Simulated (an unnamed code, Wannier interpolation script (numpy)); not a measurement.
## Strain and the Hall conductivities of Hf

Aim: follow the Hall conductivities of Hf as the cell is strained.

Calculated with the unnamed code; PBEsol, plane waves, spinors with spin–orbit coupling; Wannier interpolation.

### 1. The structure

Symmetry: P6_3/mmc, No. 194, hexagonal system. Conventional cell: a = 3.197 Å, b = 3.197 Å, c = 5.058 Å, α = 90.00°, β = 90.00°, γ = 120.00°. Hf has 12 Hf at 3.13 to 3.20 Å nearest.

The cell is taken from the Crystallography Open Database. 

### 2. The state with spin–orbit coupling, the unnamed code

A spin Hall current needs spin–orbit coupling here, so the states are spinors from the start. The run fixes the density and the energy scale for the windows of the Wannier step. A path through the zone is solved too, as a test for the model.

File input.yaml:

```yaml
crystal:
  lattice:
    - [3.1967, 0.0, 0.0]
    - [-1.59835, 2.7684234083, 0.0]
    - [0.0, 0.0, 5.0578]
  atoms:
    - { symbol: Hf, position: [0.3333333333, 0.6666666667, 0.25] }
    - { symbol: Hf, position: [0.6666666667, 0.3333333333, 0.75] }
kpoints:
  mp_grid: { grid: [8, 8, 4] }
  band_path:
    path:
      - [0.0, 0.0, 0.0]
      - [0.5, 0.0, 0.0]
      - [0.3333333333, 0.3333333333, 0.0]
      - [0.0, 0.0, 0.0]
      - [0.0, 0.0, 0.5]
      - [0.5, 0.0, 0.5]
    npoints: 15
scf:
  occupations: { method: fermi_dirac, width: 0.05 }
  n_extra_bands: 30
  max_iter: 120
hamiltonian:
  xc: pbesol
magnetization:
  noncollinear: true
  spin_orbit: true
output:
  write_bands: true
  eigenvalues: true
checkpoint:
  write: ck
```

The run is started by

```
dft run input.yaml --threads 4 --pin off --max-ram 9216MiB --backend cpu --events-out ev --progress --plain --runs-dir out
```

Numbers of over 12 decimals in the logs are rounded to 6 here.

The log of the run:

```text
scf.n_extra_bands = 30 over 52 filled bands (N_el = 52.0): the run solves 82 bands
Engine: dft, x86_64-unknown-linux-gnu
Pseudopotentials: kind: paw_fr
Pseudopotential: Hf, paw_fr, valence charge 26, recommended cutoff 420 eV (normal), Hf.paw#standard-fr
Functional definition: PBEsol
  exchange = pbesol_x
  correlation = pbesol_c
[...]
k-point 0: bands = [... 48 lower, 20.3263, 20.3263, 20.7081, 20.7081, 21.0889, 21.0889, 21.1250, 21.1250, ... 26 higher]
  k-point 1: bands = [... 48 lower, 19.7876, 19.7876, 20.5437, 20.5437, 20.6469, 20.6469, 20.8910, 20.8910, ... 26 higher]
  k-point 2: bands = [... 48 lower, 19.8605, 19.8605, 19.8605, 19.8605, 20.6362, 20.6362, 20.6362, 20.6362, ... 26 higher]
  k-point 29: bands = [... 48 lower, 18.6638, 18.6638, 18.8657, 18.8657, 19.3440, 19.3440, 19.5886, 19.5886, ... 26 higher]
[key lines of the parts left out:]
SCF converged after 8 iterations
Magnetization: |M| = 0.0000 μB,  M = (+0.0000, +0.0000, +0.0000) μB
Free energy (F): -31232.484599 eV
Fermi energy:    19.732498 eV
```

The job ended after 18 s (4 threads of Intel Xeon Platinum 8259CL at 2.50GHz (Skylake/Cascade Lake), shared host; peak memory 0.73 GiB; 56 s of CPU time).

Numbers from this step:

- Fermi energy: 19.73 eV

The run, held to time reversal, converged; its Fermi energy lies at 19.73 eV on this program's zero.

### 3. Overlaps and projections

Hall sums need up to millions of k-points, far too many to solve directly. Wannier functions carry the Hamiltonian from a coarse mesh to any point. States in the frozen window are kept exactly on the mesh, and the wide outer window gives the s and p orbitals states to project on.

Trial orbitals: Hf 6s, Hf 6p and Hf 5d (36 spinor functions). The windows are counted from the Fermi energy of the run before: outer to 31.3 eV above it, frozen to 3.0 eV.

input.yaml, the sections that differ from step 2:

```yaml
kpoints:
  mp_grid: { grid: [8, 8, 4] }
checkpoint:
  read: ck
output:
  wannier:
    kmesh: [5, 5, 3]
    projections:
      - { species: Hf, l: s, shell: 6 }
      - { species: Hf, l: p, shell: 6 }
      - { species: Hf, l: d, shell: 5 }
    seedname: w
    disentanglement: { window: [12.22, 51.06], frozen_window: [12.22, 22.73] }
# crystal, scf, hamiltonian, magnetization: as in step 2
```

The log of the run:

```text
Hf: the file doesn't list 6p, so it is added from the neutral free atom; the dataset's partial waves leave at most 7.4e-4 of an orbital's norm unspanned inside its sphere
[...]
Crystal: 2 atoms, lattice volume = 44.761 Å³
Basis set: ecut = 420 eV, 881 PW (Γ)
Bands: 82, of which v1, the nominal top of the filled ones, is band 52 counted from 1 (51 counted from 0)
[...]
k-point 0: bands = [... 48 lower, 20.3263, 20.3263, 20.7081, 20.7081, 21.0889, 21.0889, 21.1250, 21.1250, ... 26 higher]
  k-point 1: bands = [... 48 lower, 19.7876, 19.7876, 20.5437, 20.5437, 20.6469, 20.6469, 20.8910, 20.8910, ... 26 higher]
  k-point 2: bands = [... 48 lower, 19.8605, 19.8605, 19.8605, 19.8605, 20.6362, 20.6362, 20.6362, 20.6362, ... 26 higher]
  k-point 29: bands = [... 48 lower, 18.6638, 18.6638, 18.8657, 18.8657, 19.3440, 19.3440, 19.5886, 19.5886, ... 26 higher]
[key lines of the parts left out:]
SCF converged after 2 iterations
Magnetization: |M| = 0.0000 μB,  M = (+0.0000, +0.0000, +0.0000) μB
Free energy (F): -31232.484599 eV
Fermi energy:    19.732497 eV
```

Run time: 29 s. Hardware: 4 threads; peak memory 1.1 GiB; 84 s of CPU time.

The run wrote the overlaps, projections and energies for the next step.

### 4. Interpolation on dense meshes

Now the model is summed over the zone. Several meshes show the convergence; the finer ones use the symmetry of the state to skip equivalent points.

A script picks the subspace from the projections, lowers the spread by a short descent, and takes spin and orbital operators from the orthonormalised projections. Pairs of states closer than 0.02 eV are damped in the spin and orbital sums (the key broadening serves the optics alone). Meshes are rounded to multiples of the Wannier mesh, and the results are averaged over the point group, which imposes its zeros and equalities. The tops of the windows are set anew from the energies on the Wannier mesh. 

File berry.in:

```
seed = w
model = projections
fermi_energy = 19.73250
temperature = 300
threads = 4
electrons = 8
meshes = 25 25 15  50 50 30  75 75 45
reduce_mesh = true
outer_window = 12.22 50.73
frozen_window = 12.22 22.73
subspace_iterations = 15
spread_steps = 150
start = atomic
broadening = 0.1
bands_file = bands.tsv
path = 0 0 0  0.5 0 0  0.33333333 0.33333333 0  0 0 0  0 0 0.5  0.5 0 0.5
check_window = 1.5
```

The run is started by

```
python berry.py berry.in
```

The log of the run:

```text
Wannier interpolation of Berry-phase quantities

 bands 110, functions 36, k-points 75 (5 5 3), neighbours 8
 states in the outer window: 60 to 64; frozen: 14 to 20
 subspace: Omega_I = 41.9787 A^2 after 15 iterations; least singular value of the projections 5.05e-02; spread descent 150 steps; share on the trial orbitals 0.9907
 total spread 54.6029 A^2
   n      centre (A)                     spread (A^2)
   1    0.2704    2.4619    1.3108     1.5150
   2    0.2747    2.4636    1.3074     1.5147
   3    1.3341    0.3382    3.8699     1.5068
   4    1.8758    0.3183    3.8510     1.5131
   5    0.0221    2.1116    0.5223     1.5786
   6    0.0246    2.1117    0.5236     1.5765
[...]
sums are averaged over 48 operations of the point group (24 with time reversal)
 Fermi level of the model for 8 electrons at 300 K: 19.7283 eV (-4 meV from the typed one)

 bands on the path within 1.5 eV of the Fermi level: miss against the run's own, r.m.s. 25.8 meV, largest 135 meV (1188 levels)
 model ready after 36 s

 anomalous Hall conductivity at the Fermi level (S/cm)
   mesh            T = 0: yz          zx          xy    |  T: yz          zx          xy       seconds   points summed
   25   25   15          0.0         0.0         0.0  |         0.0         0.0         0.0      11.0      9375
   50   50   30          0.0         0.0         0.0  |         0.0         0.0         0.0       7.7      6300
   75   75   45          0.0         0.0         0.0  |         0.0         0.0         0.0      19.6     16200
 mesh 25 25 15: spin Hall z:xy x:yz y:zx    -372.9     -79.8     102.7; orbital    2447.9    4542.3    4185.8; Nernst   0.000   0.000   0.000
 mesh 50 50 30: spin Hall z:xy x:yz y:zx    -366.5     -77.8     100.2; orbital    2445.7    4518.6    4186.8; Nernst   0.000   0.000   0.000
 mesh 75 75 45: spin Hall z:xy x:yz y:zx    -367.2     -70.9     100.1; orbital    2445.0    4526.7    4187.3; Nernst   0.000   0.000   0.000
 largest part removed by the averaging on the shifted mesh 25 25 15 (noise of model and mesh): ahc 11, shc 11, ohc 27

 at the Fermi level, T = 300 K: states below 8.000, density of states 1.514 /eV a cell
[...]
plasma energies xx yy zz (eV):    3.855    3.855    3.895
[...]
spin Hall conductivity ((hbar/e) S/cm); rows current, columns field
   x         0.0        0.0        0.0
             0.0        0.0      -70.9
             0.0     -100.1        0.0
   y         0.0        0.0       70.9
             0.0        0.0        0.0
           100.1        0.0        0.0
   z         0.0     -367.2        0.0
           367.2        0.0        0.0
             0.0        0.0        0.0
 orbital (atom-centred) Hall conductivity ((hbar/e) S/cm); rows current, columns field
   x         0.0        0.0        0.0
             0.0        0.0     4526.7
             0.0    -4187.3        0.0
   y         0.0        0.0    -4526.7
             0.0        0.0        0.0
          4187.3        0.0        0.0
   z         0.0     2445.0        0.0
         -2445.0        0.0        0.0
             0.0        0.0        0.0
[...]
done after 74 s
```

The job ended after 75 s (4 threads; peak memory 0.58 GiB).

The model follows the run's bands within 1.5 eV of the Fermi energy to 26 meV r.m.s. and 135 meV at worst, inside the 50 and 400 meV that were set as limits.

On the meshes from coarse to fine the spin Hall component z:xy at 300 K reads -373, -366 and -367 (hbar/e) S/cm. The last step changes it by under 1 %, so at the Fermi energy the sum has settled for this model.

T = 300 K, mesh [75, 75, 45]. Table of spin Hall conductivity by shift of the Fermi energy, zero at the neutral filling; values in (hbar/e) S/cm:

```
shift of the Fermi energy (eV)   z:xy   x:yz   y:zx
                         -1.50    814    649    583
                         -1.40   1243    698    643
                         -1.30   1052    618    559
                         -1.20    761    392    349
                         -1.10    605    270    235
                         -1.00    524    209    182
                         -0.90    524    142    150
                         -0.80    499   28.5    140
                         -0.65   87.8    157    202
                         -0.55  -26.3    382    416
                         -0.45  -44.1    731    736
                         -0.35   -192    371    378
                         -0.25   -442    156    165
                         -0.15   -541   75.6    111
                         -0.05   -457  -22.3   93.6
                          0.00   -367  -70.9    100
                          0.05   -251   -123    121
                          0.15   42.7   -233    219
                          0.25    315   -320    293
                          0.35    322   -360    122
                          0.45    172   -400  -80.2
                          0.55   28.6   -444   -225
                          0.65   -140   -512   -389
                          0.80   -661   -725   -565
                          0.90  -1050   -908   -624
                          1.00  -1069   -986   -833
                          1.10  -1043  -1126  -1128
                          1.20  -1134  -1149  -1148
                          1.30  -1127  -1067  -1124
                          1.40  -1035   -964  -1045
                          1.50   -781   -938   -890
```

### 5. The state with spin–orbit coupling, the unnamed code

The cell is changed (volume strain +0.030, counted from the unstrained cell), and the chain is run anew.

The cell differs from the one that the last finished run ended in (a 3.197 → 3.228 Å, b 3.197 → 3.228 Å, c 5.058 → 5.108 Å).

input.yaml, the sections that differ from step 3:

```yaml
crystal:
  lattice:
    - [3.22835255, 0.0, 0.0]
    - [-1.61417628, 2.79583532, 0.0]
    - [0.0, 0.0, 5.10788048]
  atoms:
    - { symbol: Hf, position: [0.3333333333, 0.6666666667, 0.25] }
    - { symbol: Hf, position: [0.6666666667, 0.3333333333, 0.75] }
kpoints:
  mp_grid: { grid: [8, 8, 4] }
  band_path:
    path:
      - [0.0, 0.0, 0.0]
      - [0.4999999999, -8.0e-10, 0.0]
      - [0.3333333332, 0.3333333326, 0.0]
      - [0.0, 0.0, 0.0]
      - [0.0, 0.0, 0.5]
      - [0.4999999999, -8.0e-10, 0.5]
    npoints: 15
output:
  write_bands: true
  eigenvalues: true
checkpoint:
  write: ck
# scf, hamiltonian, magnetization: as in step 3
```

The run is started by

```
dft run input.yaml --threads 4 --pin off --max-ram 9216MiB --backend cpu --events-out ev --progress --plain --runs-dir out
```

The log of the run:

```text
[...]
Crystal: 2 atoms, lattice volume = 46.103 Å³
Basis set: ecut = 420 eV, 929 PW (Γ)
Bands: 82, of which v1, the nominal top of the filled ones, is band 52 counted from 1 (51 counted from 0)
Symmetry: 24 space group operations + 24 with time reversal
[...]
k-points: 30 of 256
Projection manifold: j_resolved (fully-relativistic pseudo-atomic orbitals)
[...]
k-point 0: bands = [... 48 lower, 19.5952, 19.5952, 20.0662, 20.0662, 20.4467, 20.4467, 20.4688, 20.4688, ... 26 higher]
  k-point 1: bands = [... 48 lower, 19.1098, 19.1098, 19.9084, 19.9084, 20.0069, 20.0069, 20.2542, 20.2542, ... 26 higher]
  k-point 2: bands = [... 48 lower, 19.2330, 19.2330, 19.2330, 19.2330, 19.9973, 19.9973, 19.9973, 19.9973, ... 26 higher]
  k-point 29: bands = [... 48 lower, 18.0680, 18.0680, 18.2642, 18.2642, 18.6879, 18.6879, 18.9237, 18.9237, ... 26 higher]
[key lines of the parts left out:]
SCF converged after 8 iterations
Magnetization: |M| = 0.0000 μB,  M = (+0.0000, +0.0000, +0.0000) μB
Free energy (F): -31232.436642 eV
Fermi energy:    19.083058 eV
```

Elapsed: 14 s, on 4 threads; peak memory 0.73 GiB; 51 s of CPU time.

This step gave:

| Quantity | Value |
| --- | --- |
| Fermi energy | 19.08 eV |

The run, held to time reversal, converged; its Fermi energy lies at 19.08 eV on this program's zero.

### 6. Overlaps and projections

The Wannier step is made anew for this run.

Trial orbitals: Hf 6s, Hf 6p and Hf 5d (36 spinor functions). The windows are counted from the Fermi energy of the run before: outer to 30.7 eV above it, frozen to 3.0 eV.

input.yaml, the sections that differ from step 5:

```yaml
kpoints:
  mp_grid: { grid: [8, 8, 4] }
checkpoint:
  read: ck
output:
  wannier:
    kmesh: [5, 5, 3]
    projections:
      - { species: Hf, l: s, shell: 6 }
      - { species: Hf, l: p, shell: 6 }
      - { species: Hf, l: d, shell: 5 }
    seedname: w
    disentanglement: { window: [11.68, 49.8], frozen_window: [11.68, 22.08] }
# crystal, scf, hamiltonian, magnetization: as in step 5
```

The log of the run:

```text
[...]
Crystal: 2 atoms, lattice volume = 46.103 Å³
Basis set: ecut = 420 eV, 929 PW (Γ)
Bands: 82, of which v1, the nominal top of the filled ones, is band 52 counted from 1 (51 counted from 0)
Symmetry: 24 space group operations + 24 with time reversal
[...]
k-points: 30 of 256
Projection manifold: j_resolved (fully-relativistic pseudo-atomic orbitals)
[...]
k-point 0: bands = [... 48 lower, 19.5952, 19.5952, 20.0662, 20.0662, 20.4467, 20.4467, 20.4688, 20.4688, ... 26 higher]
  k-point 1: bands = [... 48 lower, 19.1098, 19.1098, 19.9084, 19.9084, 20.0069, 20.0069, 20.2542, 20.2542, ... 26 higher]
  k-point 2: bands = [... 48 lower, 19.2330, 19.2330, 19.2330, 19.2330, 19.9973, 19.9973, 19.9973, 19.9973, ... 26 higher]
  k-point 29: bands = [... 48 lower, 18.0680, 18.0680, 18.2642, 18.2642, 18.6879, 18.6879, 18.9237, 18.9237, ... 26 higher]
[key lines of the parts left out:]
SCF converged after 2 iterations
Magnetization: |M| = 0.0000 μB,  M = (+0.0000, +0.0000, +0.0000) μB
Free energy (F): -31232.436642 eV
Fermi energy:    19.083059 eV
```

Wall time 29 s (4 threads); peak memory 1.1 GiB; 84 s of CPU time.

The run wrote the overlaps, projections and energies for the next step.

### 7. Interpolation on dense meshes

The script again builds its own model from the overlaps and sums it.

File berry.in:

```
seed = w
model = projections
fermi_energy = 19.08306
temperature = 300
threads = 4
electrons = 8
meshes = 25 25 15  60 60 36  85 85 51
reduce_mesh = true
outer_window = 11.68 49.60
frozen_window = 11.68 22.08
subspace_iterations = 15
spread_steps = 150
start = atomic
broadening = 0.1
bands_file = bands.tsv
path = 0 0 0  0.5 -8e-10 0  0.33333333 0.33333333 0  0 0 0  0 0 0.5  0.5 -8e-10 0.5
check_window = 1.5
```

The run is started by

```
python berry.py berry.in
```

The log of the run:

```text
Wannier interpolation of Berry-phase quantities

 bands 110, functions 36, k-points 75 (5 5 3), neighbours 8
 states in the outer window: 60 to 64; frozen: 14 to 20
 subspace: Omega_I = 42.2859 A^2 after 15 iterations; least singular value of the projections 5.40e-02; spread descent 150 steps; share on the trial orbitals 0.9908
 total spread 55.0602 A^2
   n      centre (A)                     spread (A^2)
   1    0.2506    2.4985    1.2039     1.5280
   2    0.2502    2.4985    1.3529     1.5296
   3    1.3599    0.2962    3.7620     1.5252
   4    1.3606    0.2957    3.7629     1.5244
   5   -0.0257    2.1695    2.0092     1.5920
   6   -0.0216    2.1723    0.5447     1.5961
[...]
sums are averaged over 48 operations of the point group (24 with time reversal)
 Fermi level of the model for 8 electrons at 300 K: 19.0904 eV (+7 meV from the typed one)

 bands on the path within 1.5 eV of the Fermi level: miss against the run's own, r.m.s. 23.9 meV, largest 149 meV (1200 levels)
 model ready after 37 s

 anomalous Hall conductivity at the Fermi level (S/cm)
   mesh            T = 0: yz          zx          xy    |  T: yz          zx          xy       seconds   points summed
   25   25   15          0.0         0.0         0.0  |         0.0         0.0         0.0      10.2      9375
   60   60   36          0.0         0.0         0.0  |         0.0         0.0         0.0      11.4      9975
   85   85   51          0.0         0.0         0.0  |         0.0         0.0         0.0      23.6     22275
 mesh 25 25 15: spin Hall z:xy x:yz y:zx    -316.4     -86.1      99.5; orbital    2419.0    4380.5    4071.4; Nernst   0.000   0.000   0.000
 mesh 60 60 36: spin Hall z:xy x:yz y:zx    -311.3     -93.0     100.5; orbital    2408.3    4355.6    4083.6; Nernst   0.000   0.000   0.000
 mesh 85 85 51: spin Hall z:xy x:yz y:zx    -311.3     -92.0     100.7; orbital    2407.7    4357.3    4084.8; Nernst   0.000   0.000   0.000
 largest part removed by the averaging on the shifted mesh 25 25 15 (noise of model and mesh): ahc 3, shc 17, ohc 40

 at the Fermi level, T = 300 K: states below 8.000, density of states 1.546 /eV a cell
[...]
plasma energies xx yy zz (eV):    3.806    3.806    3.804
[...]
spin Hall conductivity ((hbar/e) S/cm); rows current, columns field
   x         0.0        0.0        0.0
             0.0        0.0      -92.0
             0.0     -100.7        0.0
   y         0.0        0.0       92.0
             0.0        0.0        0.0
           100.7        0.0        0.0
   z         0.0     -311.3        0.0
           311.3        0.0        0.0
             0.0        0.0        0.0
 orbital (atom-centred) Hall conductivity ((hbar/e) S/cm); rows current, columns field
   x         0.0        0.0        0.0
             0.0        0.0     4357.3
             0.0    -4084.8        0.0
   y         0.0        0.0    -4357.3
             0.0        0.0        0.0
          4084.8        0.0        0.0
   z         0.0     2407.7        0.0
         -2407.7        0.0        0.0
             0.0        0.0        0.0
[...]
done after 82 s
```

It took 83 s on 4 threads; peak memory 0.59 GiB; 3.9 min of CPU time.

The model follows the run's bands within 1.5 eV of the Fermi energy to 24 meV r.m.s. and 149 meV at worst, inside the 50 and 400 meV that were set as limits.

On the meshes from coarse to fine the spin Hall component z:xy at 300 K reads -316, -311 and -311 (hbar/e) S/cm. The last step changes it by under 1 %, so at the Fermi energy the sum has settled for this model.

(Continued in part 2 of 2.)

[Logs and program files are shortened in this print: banners, set-up blocks, solver, clock and traceback lines can be left out without a mark of their own.]

[Logs are printed without paths, hosts, clocks, repeated set-up lines and the standing remarks that a program may print on its own settings, such as how far it seeks lower states.]

[Hosts, paths, dates, database ids (printed as entryN), source tags and the programs' standing remarks are cut or masked in the printed files.]

[Where a cell is said to come from a database of computed structures, the database is the Materials Project.]

[Lattice constants of own cells that a recipe calls measured were typed without a cited source.]
